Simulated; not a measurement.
# LiF (Fm-3m): H_F, q = 0

One charge state (0) of a hydrogen on a lattice site in LiF (Fm-3m), run in a cell of 64 host atoms with 1 F taken out and 1 H put in.

Main program and level: unnamed code; plane-wave PAW DFT, PBEsol; relaxation and single points of a defect supercell.

## 1. The starting structure

The cell holds 64 atoms: 32 Li, 31 F and 1 H. Its edges and angles: a = 8.015 Å, b = 8.015 Å, c = 8.015 Å, α = 90.0°, β = 90.0°, γ = 90.0°. It derives from LiF (space group Fm-3m). Nearest the centre at fractional (0.250, 0.500, 0.500): H31 at 0.00 Å, Li57 at 2.00 Å, Li28 at 2.00 Å, Li27 at 2.00 Å, Li25 at 2.00 Å, Li12 at 2.00 Å, Li19 at 2.00 Å, F32 at 2.83 Å.

As a file:

```xyz
64
Lattice="8.0152 0.0000 0.0000 0.0000 8.0152 0.0000 0.0000 0.0000 8.0152" Properties=species:S:1:pos:R:3 pbc="T T T"
Li    0.0000    0.0000    0.0000
Li    0.0000    2.0038    2.0038
Li    2.0038    0.0000    2.0038
Li    2.0038    2.0038    0.0000
F     0.0000    0.0000    2.0038
F     0.0000    2.0038    0.0000
F     2.0038    0.0000    0.0000
F     2.0038    2.0038    2.0038
Li    0.0000    0.0000    4.0076
Li    0.0000    2.0038    6.0114
Li    2.0038    0.0000    6.0114
Li    2.0038    2.0038    4.0076
F     0.0000    0.0000    6.0114
F     0.0000    2.0038    4.0076
F     2.0038    0.0000    4.0076
F     2.0038    2.0038    6.0114
Li    0.0000    4.0076    0.0000
Li    0.0000    6.0114    2.0038
Li    2.0038    4.0076    2.0038
Li    2.0038    6.0114    0.0000
F     0.0000    4.0076    2.0038
F     0.0000    6.0114    0.0000
F     2.0038    4.0076    0.0000
F     2.0038    6.0114    2.0038
Li    0.0000    4.0076    4.0076
Li    0.0000    6.0114    6.0114
Li    2.0038    4.0076    6.0114
Li    2.0038    6.0114    4.0076
F     0.0000    4.0076    6.0114
F     0.0000    6.0114    4.0076
H     2.0038    4.0076    4.0076
F     2.0038    6.0114    6.0114
Li    4.0076    0.0000    0.0000
Li    4.0076    2.0038    2.0038
Li    6.0114    0.0000    2.0038
Li    6.0114    2.0038    0.0000
F     4.0076    0.0000    2.0038
F     4.0076    2.0038    0.0000
F     6.0114    0.0000    0.0000
F     6.0114    2.0038    2.0038
Li    4.0076    0.0000    4.0076
Li    4.0076    2.0038    6.0114
Li    6.0114    0.0000    6.0114
Li    6.0114    2.0038    4.0076
F     4.0076    0.0000    6.0114
F     4.0076    2.0038    4.0076
F     6.0114    0.0000    4.0076
F     6.0114    2.0038    6.0114
Li    4.0076    4.0076    0.0000
Li    4.0076    6.0114    2.0038
Li    6.0114    4.0076    2.0038
Li    6.0114    6.0114    0.0000
F     4.0076    4.0076    2.0038
F     4.0076    6.0114    0.0000
F     6.0114    4.0076    0.0000
F     6.0114    6.0114    2.0038
Li    4.0076    4.0076    4.0076
Li    4.0076    6.0114    6.0114
Li    6.0114    4.0076    6.0114
Li    6.0114    6.0114    4.0076
F     4.0076    4.0076    6.0114
F     4.0076    6.0114    4.0076
F     6.0114    4.0076    4.0076
F     6.0114    6.0114    6.0114
```

The host's dielectric constants go in as inputs: 2.09 for the electrons alone, 9.00 with the ions, computed on the host (DFPT, PBEsol, on the r2SCAN cell), and a cell off the functional's own equilibrium shifts the ionic part.

The cell's shortest repeat is 8.0 Å.

## 2. Relaxing the atoms, PBEsol

Each atom starts 0.05 Å or so off its site in a random direction: a symmetric start keeps its symmetry, and would miss off-centre moves and Jahn–Teller distortions. Forces are taken at the zone centre alone.

Input file q0.relax_smeared/input.yaml:

```yaml
crystal:
  lattice:
    - [4.0075924, 0.0, 0.0]
    - [0.0, 4.0075924, 0.0]
    - [0.0, 0.0, 4.0075924]
  atoms:
    - { symbol: Li, position: [0.0, 0.0, 0.0] }
    - { symbol: Li, position: [0.0, 0.5, 0.5] }
    - { symbol: Li, position: [0.5, 0.0, 0.5] }
    - { symbol: Li, position: [0.5, 0.5, 0.0] }
    - { symbol: F, position: [0.0, 0.0, 0.5] }
    - { symbol: F, position: [0.0, 0.5, 0.0] }
    - { symbol: F, position: [0.5, 0.0, 0.0] }
    - { symbol: F, position: [0.5, 0.5, 0.5] }
  supercell: [2, 2, 2]
  defects: [{ substitution: { at: 30, symbol: H } }]
basis:
  ecutwfc: 420
  xc_grid: 2
hamiltonian:
  xc: pbesol
kpoints:
  mp_grid: { grid: [1, 1, 1] }
scf:
  occupations: { method: fermi_dirac, width: 0.01 }
  max_iter: 80
output:
  forces: true
  charged_corrections: { epsilon: 2.09, static_epsilon: 9.0 }
relax:
  f_tol: 0.01
  max_steps: 80
  random_displacement: { amplitude: 0.05, seed: 7 }
checkpoint:
  write: "../q0.relax_smeared.run"
  compress: false
  write_wavefunctions: true
  write_every: 100000
```

Command:

```console
dft run input.yaml --threads 4 --pin off --max-ram 7536MiB --backend cpu --events-out ev --progress --plain --runs-dir out
```

Numbers of over 12 decimals in the logs are rounded to 6 here.

Output:

```text
[... repeated set-up lines and file paths are left out, and long positions are rounded to six places ...]
Engine: dft, x86_64-unknown-linux-gnu
Pseudopotentials: kind: paw
Pseudopotential: Li, paw, valence charge 3, recommended cutoff 420 eV (normal), Li.paw
Pseudopotential: F, paw, valence charge 7, recommended cutoff 420 eV (normal), F.paw
Pseudopotential: H, paw, valence charge 1, recommended cutoff 420 eV (normal), H.paw
Functional definition: PBEsol
  exchange = pbesol_x
  correlation = pbesol_c
Crystal: 64 atoms, lattice volume = 514.921 Å³
Basis set: ecut = 420 eV, 10059 PW (Γ), exchange–correlation on 108×108×108 points (8 copies of the dense FFT grid, shifted against one another)
Bands: 221, of which v1, the nominal top of the filled ones, is band 157 counted from 1 (156 counted from 0)
Symmetry: 1 space group operations
k-points: 1
Non-local potential: Li, projectors of the file, l = 0: 3, l = 1: 2, l = 2: 1
Non-local potential: F, projectors of the file, l = 0: 2, l = 1: 2, l = 2: 1
Non-local potential: H, projectors of the file, l = 0: 2, l = 1: 1
PAW form: soft (Blöchl's): semilocal exchange-correlation on the pseudo side does not see the compensation charge
PAW frozen core: F, regenerated for the run's functional, and the local potential with it (the file was generated under x = pbe(κ = 0.804, μ = 0.219515), c = pbe(β = 0.066725))
PAW one-centre angular grid: Li, 110 points (default); XC on 64 Gauss nodes
PAW one-centre angular grid: F, 110 points (default); XC on 64 Gauss nodes
PAW one-centre angular grid: H, 110 points (default); XC on 64 Gauss nodes
Initial density: superposition of atomic densities (neutral atoms: chi_scale 0, normalization atom), corrected by the library's trained network
Initial wavefunctions: pseudopotential atomic-orbital guess
Functional: x = pbesol(κ = 0.804, μ = 0.123457), c = pbesol(β = 0.046)
SCF iter   1: F=—  HF=-31422.291813 eV  |F-HF|=—  |Δ(HF+E_count)|=         —  Δρ=1.47e-2  dr2=6.80e-1  ethr=1.77e-3  ⟨swp⟩=6.0  Hψ=965  notcnv=0  defer=26
preconditioner: auto → Resta (q_TF=auto, 2.512 Å⁻¹)  ε∞=2.7  [insulator: Δε(μ)=6.999 eV  Ē_g=19.856 eV  σ=0.010 eV  W_gap=1.00  n_scr=146 (ndim 8)  ℏωp=25.9 eV  f_vac=0.000  D(μ)=0.00/eV (n_scr^D=0)  ε∞_Penn≈2.7]
SCF iter   2: F=—  HF=-31422.067025 eV  |F-HF|=—  |Δ(HF+E_count)|=   2.25e-1  Δρ=2.56e-3  dr2=1.10e-2  ethr=2.16e-4  ⟨swp⟩=2.0  Hψ=337  notcnv=0  defer=56
SCF iter   3: F=—  HF=-31422.062635 eV  |F-HF|=—  |Δ(HF+E_count)|=   4.39e-3  Δρ=9.82e-4  dr2=2.67e-3  ethr=3.51e-6  ⟨swp⟩=2.0  Hψ=330  notcnv=0  defer=56
SCF iter   4: F=—  HF=-31422.062173 eV  |F-HF|=—  |Δ(HF+E_count)|=   4.62e-4  Δρ=2.97e-4  dr2=3.00e-4  ethr=8.51e-7  ⟨swp⟩=2.0  Hψ=322  notcnv=0  defer=56
SCF iter   5: F=—  HF=-31422.062688 eV  |F-HF|=—  |Δ(HF+E_count)|=   5.16e-4  Δρ=1.25e-4  dr2=4.55e-5  ethr=9.56e-8  ⟨swp⟩=2.0  Hψ=330  notcnv=0  defer=56
SCF iter   6: F=-31422.062683 eV  HF=-31422.062682 eV  |F-HF|=1.29e-6  |Δ(HF+E_count)|=   6.44e-6  Δρ=2.09e-5  dr2=1.02e-6  ethr=7.96e-10  ⟨swp⟩=3.0  Hψ=703  notcnv=0
SCF 1 converged in 6 iterations: F = -31422.062683 eV  dr2 = 1.02e-6
  greatest PAW one-centre occupation: 1.000 electrons in one spin orbital (limit 2), on the Li atom at site 42 (counted from 0), in its partial waves of l = 0
relax step   1: F+E_penalty+E_count = -31422.06268326 eV  Δ(F+E_penalty+E_count) = +0.000e0 eV  max|allowed force component| = 4.191e-1 eV/Å  Δτ_max = 0.0000 Å  (6 SCF iters, dr2 threshold 2.50e-6 eV, accepted)
[... the SCF cycles and remarks between the steps are left out from here to the last step ...]
relax step   2: F+E_penalty+E_count = -31422.26051536 eV  Δ(F+E_penalty+E_count) = -1.978e-1 eV  max|allowed force component| = 2.426e-1 eV/Å  Δτ_max = 0.0644 Å  (5 SCF iters, dr2 threshold 1.10e-5 eV, accepted)
relax step   3: F+E_penalty+E_count = -31422.42939418 eV  Δ(F+E_penalty+E_count) = -1.689e-1 eV  max|allowed force component| = 1.043e-2 eV/Å  Δτ_max = 0.0511 Å  (6 SCF iters, dr2 threshold 3.68e-6 eV, accepted)
relax step   4: F+E_penalty+E_count = -31422.42939603 eV  Δ(F+E_penalty+E_count) = -1.857e-6 eV  max|allowed force component| = 1.041e-2 eV/Å  Δτ_max = 0.0000 Å  (4 SCF iters, accepted)
SCF iter   1: F=—  HF=-31422.428922 eV  |F-HF|=—  |Δ(HF+E_count)|=         —  Δρ=3.72e-4  dr2=3.25e-4  ethr=1.20e-6  ⟨swp⟩=4.0  Hψ=464  notcnv=0  defer=56
SCF iter   2: F=—  HF=-31422.428981 eV  |F-HF|=—  |Δ(HF+E_count)|=   5.93e-5  Δρ=2.00e-4  dr2=1.05e-4  ethr=1.03e-7  ⟨swp⟩=1.0  Hψ=255  notcnv=0  defer=56
SCF iter   3: F=—  HF=-31422.429002 eV  |F-HF|=—  |Δ(HF+E_count)|=   2.12e-5  Δρ=4.22e-5  dr2=5.33e-6  ethr=3.35e-8  ⟨swp⟩=3.0  Hψ=322  notcnv=0  defer=56
SCF iter   4: F=—  HF=-31422.429741 eV  |F-HF|=—  |Δ(HF+E_count)|=   7.38e-4  Δρ=3.62e-5  dr2=3.57e-6  ethr=1.70e-9  ⟨swp⟩=2.0  Hψ=330  notcnv=0  defer=56
SCF iter   5: F=—  HF=-31422.429742 eV  |F-HF|=—  |Δ(HF+E_count)|=   9.45e-7  Δρ=2.12e-5  dr2=1.27e-6  ethr=1.14e-9  ⟨swp⟩=2.0  Hψ=218  notcnv=0  defer=56
SCF iter   6: F=—  HF=-31422.429743 eV  |F-HF|=—  |Δ(HF+E_count)|=   8.11e-7  Δρ=1.16e-5  dr2=4.63e-7  ethr=4.05e-10  ⟨swp⟩=2.0  Hψ=250  notcnv=0  defer=56
SCF iter   7: F=-31422.429743 eV  HF=-31422.429743 eV  |F-HF|=8.38e-9  |Δ(HF+E_count)|=   4.93e-8  Δρ=3.95e-6  dr2=5.60e-8  ethr=3.18e-11  ⟨swp⟩=2.0  Hψ=653  notcnv=0
SCF 5 converged in 7 iterations: F = -31422.429743 eV  dr2 = 5.60e-8
relax step   5: F+E_penalty+E_count = -31422.42974256 eV  Δ(F+E_penalty+E_count) = -3.465e-4 eV  max|allowed force component| = 4.523e-4 eV/Å  Δτ_max = 0.0038 Å  (7 SCF iters, accepted)
NSCF: frozen V_eff on 1 k-points
the band table was solved once a step of the walk had ended and its energy, with any forces and stress, was formed, with the checks that follow a solve (996 applications of the Hamiltonian). They found nothing against the state; [...]
SCF converged after 7 iterations
Free energy (F): -31422.429743 eV
Harris-Foulkes:  -31422.429743 eV  (|F-HF|=8.38e-9)
Internal energy: -31422.429743 eV  (E = F + TS)
E sigma→0 (E₀):  -31422.429743 eV
Fermi energy:    6.591364 eV
--- Per-component energies (eV) ---
  E_band       = -3709.265879
  E_kinetic    = 7165.820523
  E_local      = -20195.494217  (includes V_loc(G=0)·N_el)
  E_nonlocal   = 1234.498220
  E_hartree    = 7075.707986
  E_xc         = -2820.402666
  E_vxc        = -3641.724058  (∫ρ·V_xc dr)
  E_paw        = -6638.383085  (= ΣΔE_a)
  E_vpaw       = -2423.846487  (= ΣTr[D̂ρ^β])
  E_aug_tail   = 0.064285  (compensation charges beyond the density's cutoff)
  E_ewald      = -17245.556509
  E_core_change = 1.315722  (= ΣΔE_core)
  E_smearing   = -0.000000  (= −TS)
  E_closure    = 0.000000  (closes the sum)
  Σ components = -31422.429743   (vs F -31422.429743, Δ=0.00e0)
--- Forces (eV/Å), atoms counted from 1 ---
  atom   1  Li     0.00012661     0.00004245     0.00030307
  atom   2  Li    -0.00007534     0.00014995     0.00001009
  [... 9 atoms left out ...]
  atom  12  Li    -0.00009503     0.00012615     0.00009656
  [... 6 atoms left out ...]
  atom  19  Li    -0.00015042    -0.00001664     0.00016447
  [... 5 atoms left out ...]
  atom  25  Li    -0.00006048     0.00011090     0.00001229
  [... 1 atom left out ...]
  atom  27  Li    -0.00002468    -0.00000153     0.00002939
  atom  28  Li    -0.00001928     0.00000373    -0.00000031
  [... 1 atom left out ...]
  atom  30  F      0.00008963    -0.00026609    -0.00008290
  atom  31  H     -0.00009454    -0.00005019     0.00003869
  atom  32  F     -0.00021009    -0.00028002    -0.00035714
  [... 20 atoms left out ...]
  atom  53  F     -0.00032984    -0.00004096     0.00021795
  [... 3 atoms left out ...]
  atom  57  Li     0.00020934    -0.00001579    -0.00000636
  [... 7 atoms left out ...]
  max |Σ_I F_I| component: 8.46e-4 eV/Å
--- Band table (eV) ---
  k-point 0: bands = ["-39.2756", "-39.2363", "-39.2362", "-39.2335", [... 213 left out ...] "18.3761", "18.3761", "18.3842", "18.4468"]
--- Relaxed structure (5 steps of the walk, 5 accepted, 0 SCFs on fresh bases) ---
  F+E_penalty+E_count = -31422.42974256 eV   max|allowed force component| = 4.523e-4 eV/Å
  atoms:
    - { symbol: Li, position: [0.000506, -0.000675, -0.000120] }
    - { symbol: Li, position: [0.000755, 0.249543, 0.250123] }
    [... 9 atoms left out ...]
    - { symbol: Li, position: [0.250529, 0.248288, 0.499889] }
    [... 6 atoms left out ...]
    - { symbol: Li, position: [0.250536, 0.499328, 0.248850] }
    [... 5 atoms left out ...]
    - { symbol: Li, position: [-0.000505, 0.499319, 0.499896] }
    [... 1 atom left out ...]
    - { symbol: Li, position: [0.250528, 0.499327, 0.750934] }
    - { symbol: Li, position: [0.250531, 0.750365, 0.499895] }
    [... 1 atom left out ...]
    - { symbol: F, position: [0.000500, 0.749363, 0.499900] }
    - { symbol: H, position: [0.250535, 0.499332, 0.499896] }
    - { symbol: F, position: [0.250534, 0.749366, 0.749933] }
    [... 20 atoms left out ...]
    - { symbol: F, position: [0.500567, 0.499331, 0.249867] }
    [... 3 atoms left out ...]
    - { symbol: Li, position: [0.501555, 0.499333, 0.499897] }
    [... 7 atoms left out ...]
```

Wall time 5.1 s (4 threads of AMD EPYC 9R45, shared host); peak memory 0.73 GiB; 17 s of CPU time.

Step by step:

| step | energy less that of the first step (eV) | largest force component (eV/Å) |
| --- | --- | --- |
| 1 | 0.0000 | 0.4191 |
| 2 | -0.1978 | 0.2426 |
| 3 | -0.3667 | 0.0104 |
| 4 | -0.3667 | 0.0104 |
| 5 | -0.3671 | 0.0005 |

The largest force component ends at 0.0005 eV/Å, within the tolerance of 0.01 eV/Å. The energy fell by 0.37 eV, counted from the randomly displaced start.

Neighbours of H31 at the end:

| atom | distance (Å) |
| --- | --- |
| Li57 | 2.012 |
| Li28 | 2.012 |
| Li27 | 2.012 |
| Li25 | 2.012 |
| Li12 | 2.012 |
| Li19 | 2.012 |
| F46 | 2.834 |
| F53 | 2.834 |
| F24 | 2.834 |
| F21 | 2.834 |
| F16 | 2.834 |
| F30 | 2.834 |
| F62 | 2.834 |
| F61 | 2.834 |
| F32 | 2.834 |
| F8 | 2.834 |

(Continued in part 2 of 2.)

[Logs are printed without paths, hosts, clocks, repeated set-up lines and the standing remarks that a program may print on its own settings, such as how far it seeks lower states.]

[Hosts, paths, dates, database ids (printed as entryN), source tags and the programs' standing remarks are cut or masked in the printed files.]

[A defect's name tells the site on which it was built; relaxed atoms can leave that site.]

[For some hosts the program warned that the k-mesh of the response run may be too coarse for force constants and the static dielectric constant; such warnings are not shown here.]
